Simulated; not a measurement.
# Mo_C (0) in a 128-atom cell of C (Fd-3m), part 2 of 2

How does the lattice of C (Fd-3m) respond to Mo_C at charge 0, and which states lie at the filling edge? The model is a cell of 128 host atoms with 1 C taken out and 1 Mo put in.

Plane-wave PAW DFT, PBEsol; relaxation and single points of a defect supercell.

So far: Set-up; Geometry, PBEsol.

### Step 3. Single point on the relaxed structure

Level of this step: plane-wave PAW DFT, PBEsol; single point of a neutral defect supercell on the structure relaxed with PBEsol; PAW set soft_1.

Defect states can disperse in a cell of this size, so the energy is taken again at a 2×2×2 shifted mesh, on the relaxed structure. This run also reports how far each state near the gap is spread, and the spin density at the nuclei.

The sampling is now a 2×2×2 shifted mesh.

Input file q0_M2.point/input.yaml:

```yaml
crystal:
  checkpoint: "../q0_M2.relax.run"
  host: checkpoint
basis:
  ecutwfc: 420
  xc_grid: 2
hamiltonian:
  xc: pbesol
  pseudopotentials: { kind: paw, paw: { folder: soft_1 }, xc_functional: pbe }
kpoints:
  mp_grid: { grid: [2, 2, 2], shift: [0.5, 0.5, 0.5] }
magnetization:
  spin_polarized: true
  initial_magnetization: 2
  spin_locking: { lock_magnetization: hard }
scf:
  occupations: { method: fermi_dirac, width: 0.01 }
  max_iter: 100
output:
  forces: true
  eigenvalues: true
  charged_corrections:
    epsilon: 5.87
    static_epsilon: 5.87
    defect_position: [0.5, 0.5, 0.5]
  eigenstates: { localisation: true }
  populations: true
  efg: {}
  band_densities: [{ bands: [v1, v1] }, { bands: [c1, c1] }]
  write_density: true
  write_potential: true
  volumetric_format: npy
  elf: true
checkpoint:
  read: "../q0_M2.relax.run"
  write: "../q0_M2.point.run"
  compress: false
  write_wavefunctions: false
  write_every: 100000
```

Started as:

```
> dft run input.yaml --threads 4 --pin off --max-ram 7536MiB --backend cpu --events-out ev --progress --plain --runs-dir out
```

Numbers of over 12 decimals in the logs are rounded to 6 here.

What it wrote:

```text
[...]
crystal.checkpoint: the structure is that of <dir>, a `relax` run, at its step 6: its result, under pbesol at a charge of 0 e; 128 atoms read, 0 with a starting moment; crystal.structure_sha256 for this input is
Mo: output.efg is read without spin–orbit coupling, which moves field gradients at and beside such atoms by some per cent and up to a factor of two; PAW files take it under magnetization.noncollinear and magnetization.spin_orbit
[...]
Crystal: 128 atoms, lattice volume = 718.100 Å³
Basis set: ecut = 420 eV, 14163 PW (Γ), exchange–correlation on 144×144×144 points (8 copies of the dense FFT grid, shifted against one another)
Bands: 390, of which v1, the nominal top of the filled ones, is band 261 counted from 1 (260 counted from 0)
Symmetry: 1 space group operations
[...]
k-points: 4 of 8 (time reversal used)
[...]
Stability of the state it starts from, as read at its close in the collinear treatment: not read negative (Ritz values of 1 − χ₀K, real part plus size of imaginary part, from 0.93 to 1.1, by its mixing steps under no symmetry); [...]
Starting moments: Σ|m| = 2 μB on 128 of 128 sites; this step starts from the density that it was given
[...]
iter 1 solved again at ethr=5.72e-6 eV; its pass at ethr=3.10e-3 eV (dr2=2.99e-2 eV) is discarded
[...]
SCF iter   7: F=-36211.738711 eV  HF=-36211.738711 eV  |F-HF|=9.68e-10  |Δ(HF+E_count)|=   1.90e-8  Δρ=5.39e-7 (↑5.39e-7 ↓5.31e-7)  dr2=4.60e-9  dr2_m=1.71e-10  M=2.000 μB ∫|m|=2.178 μB  ethr=1.92e-11  ⟨swp⟩=13.0  Hψ=16793  notcnv=0
SCF 1 converged in 7 iterations: F = -36211.738711 eV  dr2 = 4.60e-9
[...]
SCF converged after 7 iterations
[...]
Magnetization: 2.0000 μB (262.0000 up, 260.0000 down)
Absolute magnetization: 2.1787 μB (∫|ρ↑−ρ↓|, with the PAW one-centre terms)
[...]
Per-site moments (μB) at R_I (Å): [(-8.114617919464705e-7, 0.634235), (-4.400552358249015e-5, 0.634018), (3.304717935629175e-5, 0.633744), [... 125 left out ...]
Free energy (F): -36211.738711 eV
[...]
Internal energy: -36211.738711 eV  (E = F + TS)
E sigma→0 (E₀):  -36211.738711 eV
Fermi energy:    15.790606 (↑ 16.612540, ↓ 15.068783) eV
[...]
--- Forces (eV/Å), atoms counted from 1 ---
  atom   1  C      0.03258381     0.03234475     0.03232147
  atom   2  C     -0.03232379    -0.03195141    -0.03352940
  [... 51 atoms left out ...]
  atom  54  C     -0.26491417     0.01506132     0.02162696
  [... 23 atoms left out ...]
  atom  78  C      0.01380086    -0.26892927     0.01958754
  [... 5 atoms left out ...]
  atom  84  C      0.01941654     0.01744308    -0.27524362
  atom  85  Mo     0.21493913     0.20660127     0.20237036
  atom  86  C     -0.08905790    -0.09959541    -0.09054967
  atom  87  C      0.05557815     0.05014770    -0.01009527
  [... 5 atoms left out ...]
  atom  93  C      0.05342501    -0.00318592     0.05050487
  [... 15 atoms left out ...]
  atom 109  C     -0.07869745     0.17971530    -0.09981069
  [... 5 atoms left out ...]
  atom 115  C     -0.07775737    -0.09936498     0.18364834
  [... 1 atom left out ...]
  atom 117  C     -0.00673157     0.05286657     0.05513636
  [... 11 atoms left out ...]
  max |Σ_I F_I| component: 7.16e-6 eV/Å
--- PAW observables at the nuclei: V_zz in 10²¹ V/m², potentials from the cell's mean, atoms counted from 1 ---
  [... 106 lines on atoms farther from the defect left out ...]
  atom  54  C  V_zz =    -3.735685   η = 0.0291   by run symmetry: allowed
            electrostatic potential = -421.259303 V   contact ρ = 860.146621 e/Å³   contact ρ_s (e/Å³): all electrons -0.118027, valence -0.142348
  [... 46 lines on atoms farther from the defect left out ...]
  atom  78  C  V_zz =    -3.735855   η = 0.0293   by run symmetry: allowed
[...]
atom  84  C  V_zz =    -3.736932   η = 0.0293   by run symmetry: allowed
[...]
atom  85  Mo V_zz =    +0.528534   η = 0.0517   by run symmetry: allowed
[...]
atom  86  C  V_zz =    -3.668229   η = 0.0009   by run symmetry: allowed
[...]
atom  87  C  V_zz =    -0.540455   η = 0.0453   by run symmetry: allowed
[...]
atom  93  C  V_zz =    -0.539421   η = 0.0446   by run symmetry: allowed
[...]
atom 109  C  V_zz =    -0.558510   η = 0.0802   by run symmetry: allowed
[...]
atom 115  C  V_zz =    -0.559485   η = 0.0813   by run symmetry: allowed
[...]
atom 117  C  V_zz =    -0.540519   η = 0.0465   by run symmetry: allowed
[...]
--- Band table (eV; the first three rows and the last of 8) ---
[...]
[... further k-points left out ...]
--- Löwdin populations: 128 sites ---
  site symbol       q [e]    m [muB]
     0      C      3.9873     0.0000
     1      C      3.9875    -0.0001
  [... 51 atoms left out ...]
    53      C      4.1228    -0.0287
  [... 23 atoms left out ...]
    77      C      4.1226    -0.0287
  [... 5 atoms left out ...]
    83      C      4.1224    -0.0287
    84     Mo     13.3280     1.7207
    85      C      4.1328    -0.0293
    86      C      3.9933     0.0262
  [... 5 atoms left out ...]
    92      C      3.9934     0.0262
  [... 15 atoms left out ...]
   108      C      3.9950     0.0250
  [... 5 atoms left out ...]
   114      C      3.9951     0.0250
  [... 1 atom left out ...]
   116      C      3.9934     0.0263
  [... 11 atoms left out ...]
  spilling = 0.003264 (of n_electrons = 522.000000)
--- Band densities, each state counted as filled ---
  window                                       electrons  max residual (eV)  cut levels
  bands: [v1, v1]                    1.000000 + 1.000000             3.6e-4           2
  bands: [c1, c1]                    1.000000 + 1.000000             3.6e-4           2
```

Elapsed: 3.8 min, on 4 threads of Arm Neoverse V2, shared host; peak memory 5.7 GiB; 14 min of CPU time.

Under PBEsol at a 2×2×2 shifted mesh the largest force component on this structure is 0.28 eV/Å, so it isn't at rest in these settings.

From eigenstates.tsv, first k-point; energies on the run's zero. The participation number counts the atoms that a state is spread over, of 128; bands count from 0.

```csv
spin,band,energy (eV),occupation,participation,largest share on,share
down,254,13.062,1.00,41.6,C78,0.09
down,255,13.062,1.00,21.6,C54,0.16
down,256,13.064,1.00,21.8,Mo85,0.15
down,257,13.518,1.00,15.3,C86,0.20
down,258,13.663,1.00,89.1,Mo85,0.06
down,259,13.663,1.00,88.8,Mo85,0.06
down,260,16.358,0.00,3.1,Mo85,0.56
down,261,16.359,0.00,3.1,Mo85,0.56
down,262,18.272,0.00,76.7,Mo85,0.06
down,263,18.272,0.00,77.1,Mo85,0.06
down,264,18.302,0.00,52.6,Mo85,0.09
up,256,13.011,1.00,72.2,C54,0.04
up,257,13.393,1.00,19.9,C86,0.16
up,258,13.617,1.00,111.7,Mo85,0.04
up,259,13.617,1.00,111.6,Mo85,0.04
up,260,15.050,1.00,2.8,Mo85,0.59
up,261,15.051,1.00,2.8,Mo85,0.59
up,262,18.196,0.00,49.8,Mo85,0.09
up,263,18.197,0.00,48.4,Mo85,0.10
up,264,18.197,0.00,43.1,Mo85,0.10
up,265,18.408,0.00,116.1,C79,0.02
up,266,18.408,0.00,116.1,C55,0.01
```

Under PBEsol at the first k-point of a 2×2×2 shifted mesh, the highest filled state is spin up, spread over 3 of 128 atoms, and the lowest empty one, 1.31 eV above it, is spin down, spread over 3 of 128 atoms.

Valence electrons by atom (Löwdin), nearest atoms first, with the excess over far atoms of the same element, which can also hold differences between inequivalent host sites (the log counts sites from 0):

```csv
atom,distance from the centre (Å),electrons,excess
Mo85,0.03,13.328,-
C86,1.84,4.133,0.145
C78,1.86,4.123,0.135
C84,1.86,4.122,0.135
C54,1.87,4.123,0.135
C117,2.56,3.993,0.006
C109,2.57,3.995,0.007
C115,2.57,3.995,0.007
```

The largest moments in the atoms' spheres: Mo85 0.76, C53 0.02, C77 0.02, C83 0.02, C117 0.01, C93 0.01 μB.

Isotropic hyperfine couplings from the contact spin densities (Fermi contact term with core polarisation, no dipolar part), the largest:

```csv
atom,isotope,distance from the centre (Å),contact spin density (e/Å³),A (MHz)
Mo85,95Mo,0.03,-1.63,35.4
C53,13C,2.58,0.280,23.3
C77,13C,2.57,0.280,23.3
C83,13C,2.57,0.280,23.3
C117,13C,2.56,0.274,22.8
C93,13C,2.57,0.273,22.8
C87,13C,2.57,0.273,22.7
C109,13C,2.57,0.249,20.7
C61,13C,2.57,0.249,20.7
C115,13C,2.57,0.249,20.7
```

Spin density in the ac plane at fractional y = 0.500, through the centre, with atoms of C and Mo within 0.45 Å of it.

Values in e/Å³, 13 rows by 16 columns, each cell a mean:
```
0.00 0.00 0.00 0.00 0.00 0.00 0.00 0.00 0.00 0.00 0.00 0.00 0.00 0.00 0.00 0.00
0.00 0.00 0.00 0.00 0.00 0.00 0.00 0.00 0.00 0.00 0.00 0.00 0.00 0.00 0.00 0.00
0.00 0.00 0.00 0.00 0.00 0.00 0.00 0.00 0.00 0.00 0.00 0.00 0.00 0.00 0.00 0.00
0.00 0.00 0.00 0.01 0.03 0.00 0.00 0.01 0.03 0.01 0.00 0.00 0.00 0.00 0.00 0.00
0.00 0.00 0.00 0.00 0.00 0.00 0.03 0.03 0.01 0.00 0.00 0.00 0.00 0.00 0.00 0.00
0.00 0.00 0.00 0.01 0.01 0.01 0.11 0.24 0.16 0.03 0.00 0.02 0.00 0.00 0.00 0.00
0.00 0.00 0.00 0.01 0.02 0.01 0.08 0.30 0.35 0.15 0.02 0.02 0.01 0.00 0.00 0.00
0.00 0.00 0.00 0.00 0.00 0.00 0.01 0.09 0.17 0.13 0.03 0.00 0.00 0.00 0.00 0.00
0.00 0.00 0.00 0.00 0.00 0.00 0.00 0.01 0.01 0.01 0.00 0.01 0.00 0.00 0.00 0.00
0.00 0.00 0.00 0.00 0.00 0.00 0.00 0.01 0.03 0.01 0.00 0.03 0.01 0.00 0.00 0.00
0.00 0.00 0.00 0.00 0.00 0.00 0.00 0.00 0.00 0.00 0.00 0.00 0.00 0.00 0.00 0.00
0.00 0.00 0.00 0.00 0.00 0.00 0.00 0.00 0.00 0.00 0.00 0.00 0.00 0.00 0.00 0.00
0.00 0.00 0.00 0.00 0.00 0.00 0.00 0.00 0.00 0.00 0.00 0.00 0.00 0.00 0.00 0.00
```
Columns run along a (10.1 Å), rows up along c (10.1 Å). Atoms in or near the plane, at fractional coordinates: C at (0.00, 0.00), C at (0.00, 0.25), C at (0.00, 0.50), C at (0.00, 0.75), C at (0.25, 0.00), C at (0.25, 0.25), C at (0.24, 0.50), C at (0.24, 0.75), C at (0.50, 0.00), C at (0.50, 0.24), Mo at (0.50, 0.50), C at (0.50, 0.75), C at (0.75, 0.00), C at (0.75, 0.24) and more.

Electrostatic potential energy in the ac plane at fractional y = 0.500, through the centre, with atoms of C and Mo within 0.45 Å of it. With pseudopotentials it is smooth inside the atoms' cores, unlike the true potential.

Ten even steps from '_' (-49 eV) to '@' (14 eV), each cell a mean:
```
..--##@@@@%%==..::##@@@@%%==..::##@@@@%%==..::##@@@@%%==
##**%%@@@@@@@@##**%%@@@@@@@@##**%%@@@@@@@@##**%%@@@@@@@@
%%####@@@@@@@@%%####@@@@@@@@%%####@@@@@@@@@@####@@@@@@@@
%%**++##@@%%%%%%**++##@@%%%%%%**++**@@%%%%%%**++##@@%%%%
++##****%%++--++##****%%**--==##****%%**--++##****%%**--
__==%%%%%%++____++%%%%@@**..__--%%%%%%++..__==%%%%%%++__
..--##@@@@%%==..--%%@@@@%%++::::##@@@@%%==..::##@@@@%%==
##**%%@@@@@@%%####%%@@@@@@@@####%%@@@@@@@@##**%%@@@@@@@@
%%##%%@@@@@@@@%%##%%@@@@@@@@@@%%##%%@@@@@@@@####@@@@@@@@
%%**++##@@%%%%%%**##%%##++**##%%####%%%%%%%%**++**%%%%%%
++##****%%++--++##%%%%++..__::++%%%%%%**--==##****##**--
__==%%%%%%++__..++%%@@**..____..**@@@@**..__--%%%%%%++..
..--##@@@@%%--..--%%@@%%==..____--%%@@%%++..::##@@@@%%==
##**%%@@@@@@%%####%%@@@@%%++--::==%%@@@@@@##**%%@@@@@@@@
%%####@@@@@@@@%%##%%@@@@@@@@%%####%%@@@@@@@@##%%@@@@@@@@
%%**++##@@@@%%%%**++##@@@@@@@@%%%%%%@@@@@@%%**++##@@@@%%
++##****%%**--++##****%%**==**%%####%%**==++##****%%**--
__==%%%%%%++____==%%%%%%++..__==%%##%%**..__==%%%%%%++..
..--##@@@@%%==..--##@@@@%%--..::##@@@@%%==..::##@@@@%%==
##**%%@@@@@@%%##**%%@@@@@@%%**++%%@@@@@@%%**++%%@@@@@@@@
%%####@@@@@@@@%%####@@@@@@@@%%##%%@@@@@@@@@@##%%@@@@@@@@
%%**++##@@%%%%%%**++##@@@@%%%%**++##@@@@%%%%**++##%%@@%%
++##****%%**--++##****%%**==++##++**%%**==++##****##**--
__==%%%%%%++____==%%%%%%++..__==%%%%%%++..__==%%%%%%++__
```
Columns run along a (10.1 Å; values clipped at the 3rd and 97th percentile), rows up along c (10.1 Å). Atoms in or near the plane, at fractional coordinates: C at (0.00, 0.00), C at (0.00, 0.25), C at (0.00, 0.50), C at (0.00, 0.75), C at (0.25, 0.00), C at (0.25, 0.25), C at (0.24, 0.50), C at (0.24, 0.75), C at (0.50, 0.00), C at (0.50, 0.24), Mo at (0.50, 0.50), C at (0.50, 0.75), C at (0.75, 0.00), C at (0.75, 0.24) and more.

Valence density in the ac plane at fractional y = 0.500, through the centre, with atoms of C and Mo within 0.45 Å of it. It is the smooth field of the valence electrons, not physical close to the nuclei.

Values in e/Å³, 13 rows by 16 columns, each cell a mean:
```
1.5 0.8 0.3 0.7 1.5 0.8 0.3 0.8 1.5 0.8 0.3 0.8 1.5 0.8 0.3 0.8
0.9 1.0 0.5 0.4 0.9 1.0 0.5 0.4 0.9 1.0 0.5 0.4 0.9 1.0 0.5 0.4
1.4 1.1 1.2 1.5 1.4 1.1 1.1 1.4 1.5 1.1 1.1 1.4 1.4 1.1 1.1 1.4
1.6 0.8 0.4 1.1 1.6 0.7 0.4 0.9 1.6 0.9 0.4 1.0 1.6 0.8 0.4 1.0
1.0 0.9 0.3 0.5 1.0 0.7 0.3 0.4 0.8 1.0 0.4 0.3 0.9 0.9 0.3 0.3
1.3 1.2 1.1 1.2 1.2 0.9 1.3 3.4 2.2 1.0 1.0 1.2 1.2 1.2 1.1 1.1
1.7 0.9 0.7 1.4 1.6 0.7 0.9 4.8 6.2 1.9 0.5 1.2 1.6 1.0 0.6 1.3
1.1 0.8 0.3 0.4 1.1 0.8 0.3 0.8 2.4 1.5 0.3 0.4 1.1 0.9 0.3 0.4
1.0 1.1 0.9 0.8 1.0 1.1 0.8 0.7 0.8 0.9 0.7 0.7 1.0 1.1 0.9 0.8
1.6 0.9 0.8 1.5 1.6 0.9 0.8 1.5 1.6 1.0 0.9 1.5 1.6 1.0 0.8 1.5
1.3 0.8 0.2 0.5 1.3 0.8 0.2 0.6 1.4 0.9 0.3 0.6 1.4 0.9 0.3 0.5
0.9 1.1 0.6 0.5 0.9 1.1 0.6 0.5 0.9 1.1 0.6 0.5 0.9 1.1 0.7 0.5
1.5 1.0 1.0 1.5 1.5 1.0 1.0 1.5 1.6 1.1 1.0 1.5 1.5 1.1 1.1 1.6
```
Columns run along a (10.1 Å), rows up along c (10.1 Å). Atoms in or near the plane, at fractional coordinates: C at (0.00, 0.00), C at (0.00, 0.25), C at (0.00, 0.50), C at (0.00, 0.75), C at (0.25, 0.00), C at (0.25, 0.25), C at (0.24, 0.50), C at (0.24, 0.75), C at (0.50, 0.00), C at (0.50, 0.24), Mo at (0.50, 0.50), C at (0.50, 0.75), C at (0.75, 0.00), C at (0.75, 0.24) and more.

### Step 4. Outcome

| Property | Result |
| --- | --- |
| charge | 0 |
| total moment | 2.00 μB, locked in the input |
| energy gained in the first finished relaxation of this state as set up | 23.13 eV, from the randomly displaced start |
| largest displacement from the ideal sites | 0.32 Å |
| neighbours of Mo85 | C 1.85, C 1.85, C 1.85, C 1.87, C 2.55, C 2.55, C 2.55, C 2.57, C 2.57, C 2.57, C 2.57, C 2.57, C 2.57, C 2.59 Å |
| move of Mo85 off its site | 0.03 Å |
| highest filled state at the first k-point | spin up, spread over 3 of 128 atoms |
| lowest empty state at the first k-point | 1.31 eV above it, spin down, spread over 3 of 128 atoms |

At charge 0 the cell relaxes by 23.13 eV from its start (a figure that depends in part on that start) in its first finished relaxation; after the last one (PBEsol) atoms stand up to 0.32 Å from the ideal sites; at the first k-point the highest filled state is spread over 3 of 128 atoms and the lowest empty one lies 1.31 eV above it. place-levels (PBEsol) holds charge 0 at 2 μB (lowest) and 0 μB (0.53 eV over the lowest), and puts (+1/0) at 0.33 eV and (0/−1) at 3.16 eV above the valence top, with a gap of 4.02 eV. The energy fell by 23.134 eV from the randomly displaced start; against the sites as typed, C84 ends farthest off, by 0.32 Å, once the mean shift is taken out. Keep in mind: PBEsol makes the gap too small and tends to spread out bound carriers; force components of up to 0.28 eV/Å remain in a run at the final settings.

[Logs are printed without paths, hosts, clocks, repeated set-up lines and the standing remarks that a program may print on its own settings, such as how far it seeks lower states.]

[Hosts, paths, dates, database ids (printed as entryN), source tags and the programs' standing remarks are cut or masked in the printed files.]

[A defect's name tells the site on which it was built; relaxed atoms can leave that site.]

[For some hosts the program warned that the k-mesh of the response run may be too coarse for force constants and the static dielectric constant; such warnings are not shown here.]
